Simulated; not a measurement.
# Charge state −1 of As_Mg in MgF2 (P4_2/mnm), part 2 of 2

Aim: the structure, spin and electronic states of As_Mg in MgF2 (P4_2/mnm) with charge −1. The model is a cell of 72 host atoms with 1 Mg taken out and 1 As put in.

Plane-wave PAW DFT, PBEsol; relaxation and single points of a defect supercell at fixed charge in a uniform background.

So far. Step 2 (Relaxation, PBEsol): Among the bonds that opened: F34–As68 2.00 to 2.87 Å; F48–As68 2.00 to 2.87 Å.

### 3. Single point on the relaxed structure

Level of this step: plane-wave PAW DFT, PBEsol; single point of a charged defect supercell on the structure relaxed with PBEsol; PAW set soft_1.

Defect states can disperse in a cell of this size, so the energy is taken again at a 2×2×2 shifted mesh, on the relaxed structure. This run also reports how far each state near the gap is spread.

The sampling is now a 2×2×2 shifted mesh.

Contents of qm1.point/input.yaml:

```yaml
crystal:
  checkpoint: "../qm1.relax.run"
  host: checkpoint
total_charge: -1
basis:
  ecutwfc: 420
  xc_grid: 2
hamiltonian:
  xc: pbesol
  pseudopotentials: { kind: paw, paw: { folder: soft_1 }, xc_functional: pbe }
kpoints:
  mp_grid: { grid: [2, 2, 2], shift: [0.5, 0.5, 0.5] }
scf:
  occupations: { method: fermi_dirac, width: 0.01 }
  max_iter: 60
output:
  forces: true
  eigenvalues: true
  charged_corrections:
    epsilon: [2.03, 2.03, 2.06]
    static_epsilon: [5.73, 5.73, 4.84]
    defect_position: [0.5, 0.5, 0.666667]
  eigenstates: { localisation: true }
  populations: true
  band_densities: [{ bands: [v1, v1] }, { bands: [c1, c1] }]
  write_density: true
  write_potential: true
  volumetric_format: npy
checkpoint:
  read: "../qm1.relax.run"
  write: "../qm1.point.run"
  compress: false
  write_wavefunctions: false
  write_every: 100000
```

Launch:

```bash
dft run input.yaml --threads 4 --pin off --max-ram 15073MiB --backend cpu --events-out ev --progress --plain --runs-dir out
```

Numbers of over 12 decimals in the logs are rounded to 6 here.

Log:

```text
[...]
crystal.checkpoint: the structure is that of <dir>, a `relax` run, at its step 11: its result, under pbesol at a charge of -1 e; 72 atoms read, 0 with a starting moment; crystal.structure_sha256 for this input is
[...]
Crystal: 72 atoms, lattice volume = 791.292 Å³
Basis set: ecut = 420 eV, 15483 PW (Γ), exchange–correlation on 128×128×128 points (8 copies of the dense FFT grid, shifted against one another)
Bands: 363, of which v1, the nominal top of the filled ones, is band 291 counted from 1 (290 counted from 0)
Symmetry: 1 space group operations
[...]
k-points: 4 of 8 (time reversal used)
[...]
Stability of the state it starts from, as read at its close in the unpolarized treatment: not read negative (Ritz values of 1 − χ₀K, real part plus size of imaginary part, from 1.0 to 1.2, by its mixing steps under no symmetry)
[...]
iter 1 solved again at ethr=3.62e-8 eV; its pass at ethr=3.10e-3 eV (dr2=2.11e-4 eV) is discarded
[...]
SCF iter   4: F=-87315.945860 eV  HF=-87315.945860 eV  |F-HF|=2.78e-9  |Δ(HF+E_count)|=   2.11e-8  Δρ=2.12e-6  dr2=4.06e-8  ethr=1.72e-11  ⟨swp⟩=12.2  Hψ=10203  notcnv=0
SCF 1 converged in 4 iterations: F = -87315.945860 eV  dr2 = 4.06e-8
[...]
SCF converged after 4 iterations
Free energy (F): -87315.945860 eV
[...]
Internal energy: -87315.945860 eV  (E = F + TS)
E sigma→0 (E₀):  -87315.945860 eV
Fermi energy:    8.458069 eV
[...]
--- Forces (eV/Å), atoms counted from 1 ---
  atom   1  Mg     0.00656267    -0.00072246     0.00031008
  atom   2  Mg    -0.00019060     0.00513604    -0.00326707
  [... 12 atoms left out ...]
  atom  15  F     -0.00634453    -0.00448055    -0.00130236
  [... 12 atoms left out ...]
  atom  28  F     -0.00065790    -0.00331913    -0.00292708
  [... 5 atoms left out ...]
  atom  34  F     -0.00247314    -0.00124374    -0.00763954
  [... 13 atoms left out ...]
  atom  48  F      0.00029426     0.00242764     0.00647678
  [... 4 atoms left out ...]
  atom  53  F      0.00377960    -0.00280426     0.00005870
  atom  54  F     -0.00047334     0.00717492     0.00231686
  [... 1 atom left out ...]
  atom  56  Mg     0.00101119    -0.00005259    -0.00771903
  [... 5 atoms left out ...]
  atom  62  Mg     0.00716186     0.00041339     0.00690732
  [... 5 atoms left out ...]
  atom  68  As    -0.00379059     0.00051432    -0.00173892
  [... 2 atoms left out ...]
  atom  71  F      0.00390243     0.00236873     0.00146344
  [... 1 atom left out ...]
  max |Σ_I F_I| component: 8.06e-6 eV/Å
[...]
F Makov-Payne    = n/a  (the rows are of the electrons' constant alone; dft place-levels tells what screens the charge)
[...]
--- Band table (eV) ---
[...]
[... further k-points left out ...]
--- Löwdin populations: 72 sites ---
  site symbol       q [e]
     0     Mg      8.3469
     1     Mg      8.3466
  [... 12 atoms left out ...]
    14      F      7.6525
  [... 12 atoms left out ...]
    27      F      7.6504
  [... 5 atoms left out ...]
    33      F      7.7850
  [... 13 atoms left out ...]
    47      F      7.7847
  [... 4 atoms left out ...]
    52      F      7.7761
    53      F      7.6501
  [... 1 atom left out ...]
    55     Mg      8.3539
  [... 5 atoms left out ...]
    61     Mg      8.3540
  [... 5 atoms left out ...]
    67     As     14.6650
  [... 2 atoms left out ...]
    70      F      7.6529
  [... 1 atom left out ...]
  spilling = 0.004283 (of n_electrons = 582.000000)
--- Band densities, each state counted as filled ---
  window                                       electrons  max residual (eV)  cut levels
  bands: [v1, v1]                               2.000000             3.3e-9           0
  bands: [c1, c1]                               2.000000             2.0e-4           0
```

Elapsed: 65 s, on 4 threads of Intel Xeon Platinum 8259CL at 2.50GHz (Skylake/Cascade Lake), shared host; peak memory 5 GiB.

Under PBEsol at a 2×2×2 shifted mesh the largest force component on this structure is 0.02 eV/Å.

States next to the filling edge at the first k-point, on the run's own zero (eigenstates.tsv). The participation number counts the atoms that a state is spread over, of 72; bands count from 0.

| spin | band | energy (eV) | occupation | participation | largest share on | share |
| --- | --- | --- | --- | --- | --- | --- |
| both | 285 | 2.668 | 2.00 | 10.6 | F34 | 0.18 |
| both | 286 | 2.764 | 2.00 | 2.7 | F48 | 0.60 |
| both | 287 | 2.768 | 2.00 | 2.6 | F34 | 0.61 |
| both | 288 | 2.809 | 2.00 | 4.9 | F34 | 0.29 |
| both | 289 | 3.339 | 2.00 | 8.4 | As68 | 0.17 |
| both | 290 | 7.594 | 2.00 | 2.5 | As68 | 0.62 |
| both | 291 | 9.349 | 0.00 | 4.4 | As68 | 0.44 |
| both | 292 | 9.562 | 0.00 | 6.0 | As68 | 0.37 |
| both | 293 | 10.159 | 0.00 | 28.3 | As68 | 0.15 |
| both | 294 | 11.197 | 0.00 | 57.9 | As68 | 0.03 |
| both | 295 | 11.283 | 0.00 | 54.5 | F11 | 0.03 |

Under PBEsol at the first k-point of a 2×2×2 shifted mesh, the highest filled state is spread over 2 of 72 atoms, and the lowest empty one, 1.76 eV above it, is spread over 4 of 72 atoms.

Löwdin populations of the atoms near the centre, and their excess over far atoms of the same element, which can also hold differences between inequivalent host sites (the log counts sites from 0):

| atom | distance from the centre (Å) | electrons | excess |
| --- | --- | --- | --- |
| As68 | 0.01 | 14.665 | - |
| F71 | 2.11 | 7.653 | -0.125 |
| F15 | 2.12 | 7.652 | -0.125 |
| F28 | 2.15 | 7.650 | -0.127 |
| F54 | 2.15 | 7.650 | -0.128 |
| F48 | 2.86 | 7.785 | 0.007 |
| F34 | 2.87 | 7.785 | 0.007 |
| Mg62 | 3.07 | 8.354 | 0.006 |

Smooth density of the highest filled band in the ab plane at fractional z = 0.667, through the centre, with atoms of Mg and F and As within 0.45 Å of it.

Ten even steps from '_' (-0.01 Å⁻³) to '@' (0.24 Å⁻³), each cell a mean:
```
____________________________________________________
____________________________________________________
____________________________________________________
__________________..________________________________
__________________..________________________________
____________________________________________________
________________________________....________________
____________________........____::--..______________
__________________..::--==--..__......______________
________________..::==##%%++..______________________
________________..::**@@##--..______________________
________________..::==++..__::--::..________________
__________________......::::**##==..________________
________________________--##@@##--..________________
________________..______::++**==::..________________
______________..::--____..::::::....________________
________________..::______......____________________
____________________________________________________
____________________________________________________
________________________________....________________
____________________________________________________
____________________________________________________
____________________________________________________
____________________________________________________
```
Columns run along a (9.3 Å), rows up along b (9.3 Å). Atoms in or near the plane, at fractional coordinates: Mg at (0.00, 0.00), F at (0.33, 0.34), F at (0.15, 0.15), Mg at (0.00, 0.50), F at (0.35, 0.85), F at (0.15, 0.66), Mg at (0.50, 0.00), F at (0.85, 0.34), F at (0.65, 0.15), As at (0.50, 0.50), F at (0.85, 0.85), F at (0.66, 0.66).

Smooth density of the lowest empty band in the ab plane at fractional z = 0.667, through the centre, with atoms of Mg and F and As within 0.45 Å of it.

Ten steps, logarithmic in the rise over the least value, from '_' (-0.01 Å⁻³) to '@' (0.17 Å⁻³), each cell a mean:
```
====================================================
====================================================
====================================================
================++**++==============================
================++++================================
====================================================
==================++++++++++====++++================
========++++====++++******++++==++##**==============
========**++==++++**######**++==++####++============
==============++**##%%@@@@##++====++++==============
==============++**##@@@@@@##******++================
==============++**##@@@@**__%%%%##**++==============
================++**######**@@@@%%##++++============
==================++++++**%%@@@@%%**++++============
==============++##**==++**%%%%%%##**++====++++======
==============**%%##====++********++++====**++======
================++**====++++++++++++++====++========
============================++======================
====================================================
================================****================
==================================++================
====================================================
====================================================
====================================================
```
Columns run along a (9.3 Å), rows up along b (9.3 Å). Atoms in or near the plane, at fractional coordinates: Mg at (0.00, 0.00), F at (0.33, 0.34), F at (0.15, 0.15), Mg at (0.00, 0.50), F at (0.35, 0.85), F at (0.15, 0.66), Mg at (0.50, 0.00), F at (0.85, 0.34), F at (0.65, 0.15), As at (0.50, 0.50), F at (0.85, 0.85), F at (0.66, 0.66).

Electrostatic potential energy in the ab plane at fractional z = 0.667, through the centre, with atoms of Mg and F and As within 0.45 Å of it. With pseudopotentials it is smooth inside the atoms' cores, unlike the true potential.

Ten even steps from '_' (-45 eV) to '@' (11 eV), each cell a mean:
```
__..**%%@@@@@@@@@@@@%%==____..##%%@@@@@@@@@@@@%%==__
==**%%@@@@@@@@@@%%##%%##++==**%%@@@@@@@@@@%%##%%##++
%%%%@@@@@@@@@@##--::==%%%%%%%%@@@@@@@@@@%%--::==%%%%
@@@@@@@@@@@@@@**..__--%%@@@@@@@@@@@@@@@@##..__::##@@
@@@@@@@@@@@@@@%%==--++@@@@@@@@@@@@@@@@@@%%==--++@@@@
@@@@@@@@@@@@@@@@%%%%@@@@@@@@@@@@@@@@@@@@@@%%%%@@@@@@
@@@@%%++++%%@@@@@@@@@@@@@@@@@@@@##++**%%@@@@@@@@@@@@
@@@@++....==@@@@@@@@@@@@@@@@@@%%::..::##@@@@@@@@@@@@
@@@@++....++@@@@@@@@@@@@@@@@@@%%::..::##@@@@@@@@@@@@
##%%##++++%%@@@@@@@@@@%%****##%%**++##@@@@@@@@@@%%##
..--##%%@@@@@@@@@@@@%%**##%%****%%@@@@@@@@@@@@%%**..
____**%%@@@@@@@@@@@@####@@@@%%**%%@@@@@@@@@@@@%%--__
__..**%%@@@@@@@@@@@@##**@@@@%%**%%@@@@@@@@@@@@%%==__
==**%%@@@@@@@@@@%%%%%%********%%@@@@@@@@@@@@%%%%##++
%%%%@@@@@@@@@@**----**%%%%##%%@@@@@@@@@@%%==::==%%%%
@@@@@@@@@@@@@@==____==@@@@@@@@@@@@@@@@@@##..__::##@@
@@@@@@@@@@@@@@**::::**@@@@@@@@@@@@@@@@@@%%--::==%%@@
@@@@@@@@@@@@@@@@%%%%@@@@@@@@@@@@@@@@@@@@@@%%%%@@@@@@
@@@@@@****%%@@@@@@@@@@@@@@@@@@@@****##@@@@@@@@@@@@@@
@@@@**....==@@@@@@@@@@@@@@@@@@**::..--%%@@@@@@@@@@@@
@@@@++....==@@@@@@@@@@@@@@@@@@**....--%%@@@@@@@@@@@@
##%%##++==%%@@@@@@@@@@%%####%%%%++==##@@@@@@@@@@%%##
..--##@@@@@@@@@@@@@@%%**....--##@@@@@@@@@@@@@@%%**..
____**%%@@@@@@@@@@@@%%--______**%%@@@@@@@@@@@@%%--__
```
Columns run along a (9.3 Å; values clipped at the 3rd and 97th percentile), rows up along b (9.3 Å). Atoms in or near the plane, at fractional coordinates: Mg at (0.00, 0.00), F at (0.33, 0.34), F at (0.15, 0.15), Mg at (0.00, 0.50), F at (0.35, 0.85), F at (0.15, 0.66), Mg at (0.50, 0.00), F at (0.85, 0.34), F at (0.65, 0.15), As at (0.50, 0.50), F at (0.85, 0.85), F at (0.66, 0.66).

From the caveats of place-levels on the PBEsol run of this state at a 2×2×2 shifted mesh, each cut to its opening words:

- charge −1: its alignment with the host at atomic sites is doubtful: the mean over the far sites moves by +0.1139 eV from their farther parts to their nearer, more than [...]
- charge −1: the far atoms show a dipole or second moment of the defect's charge, for which the correction takes or leaves out 0.062 eV: further moments aren't read, and [...]
- charge −1: its displacements don't fall off away from the defect: farther atoms stand 0.03 Å off the host's places

### 4. Summary of results

* charge: −1
* total moment: none, the run has no spin polarisation
* energy gained in the first finished relaxation of this state as set up: 4.71 eV, from the randomly displaced start
* largest displacement from the ideal sites: 0.97 Å
* neighbours of As68: F 2.12, F 2.12, F 2.15, F 2.15, F 2.87, F 2.87 Å
* correction by place-levels, image charge and alignment (PBEsol): 0.23 eV
* move of As68 off its site: 0.00 Å
* highest filled state at the first k-point: spread over 2 of 72 atoms
* lowest empty state at the first k-point: 1.76 eV above it, spread over 4 of 72 atoms

What this shows: At charge −1 the cell relaxes by 4.71 eV from its start (a figure that depends in part on that start) in its first finished relaxation; after the last one (PBEsol) atoms stand up to 0.97 Å from the ideal sites; at the first k-point the highest filled state is spread over 2 of 72 atoms and the lowest empty one lies 1.76 eV above it. place-levels (PBEsol) holds charge −1 at 0 μB, and puts (0/−1) at 5.87 eV above the valence top, with a gap of 6.89 eV. The energy fell by 4.705 eV from the randomly displaced start; against the sites as typed, F48 ends farthest off, by 0.97 Å, once the mean shift is taken out. Against a neutral run at the same places, place-levels reads the difference in charge as narrow (1.15 Å where it is widest against the cell, wide from 1.59 Å); the carrier so read can be that of either run. What this leaves open: PBEsol makes the gap too small and tends to spread out bound carriers.

[Logs are printed without paths, hosts, clocks, repeated set-up lines and the standing remarks that a program may print on its own settings, such as how far it seeks lower states.]

[Hosts, paths, dates, database ids (printed as entryN), source tags and the programs' standing remarks are cut or masked in the printed files.]

[A defect's name tells the site on which it was built; relaxed atoms can leave that site.]

[For some hosts the program warned that the k-mesh of the response run may be too coarse for force constants and the static dielectric constant; such warnings are not shown here.]
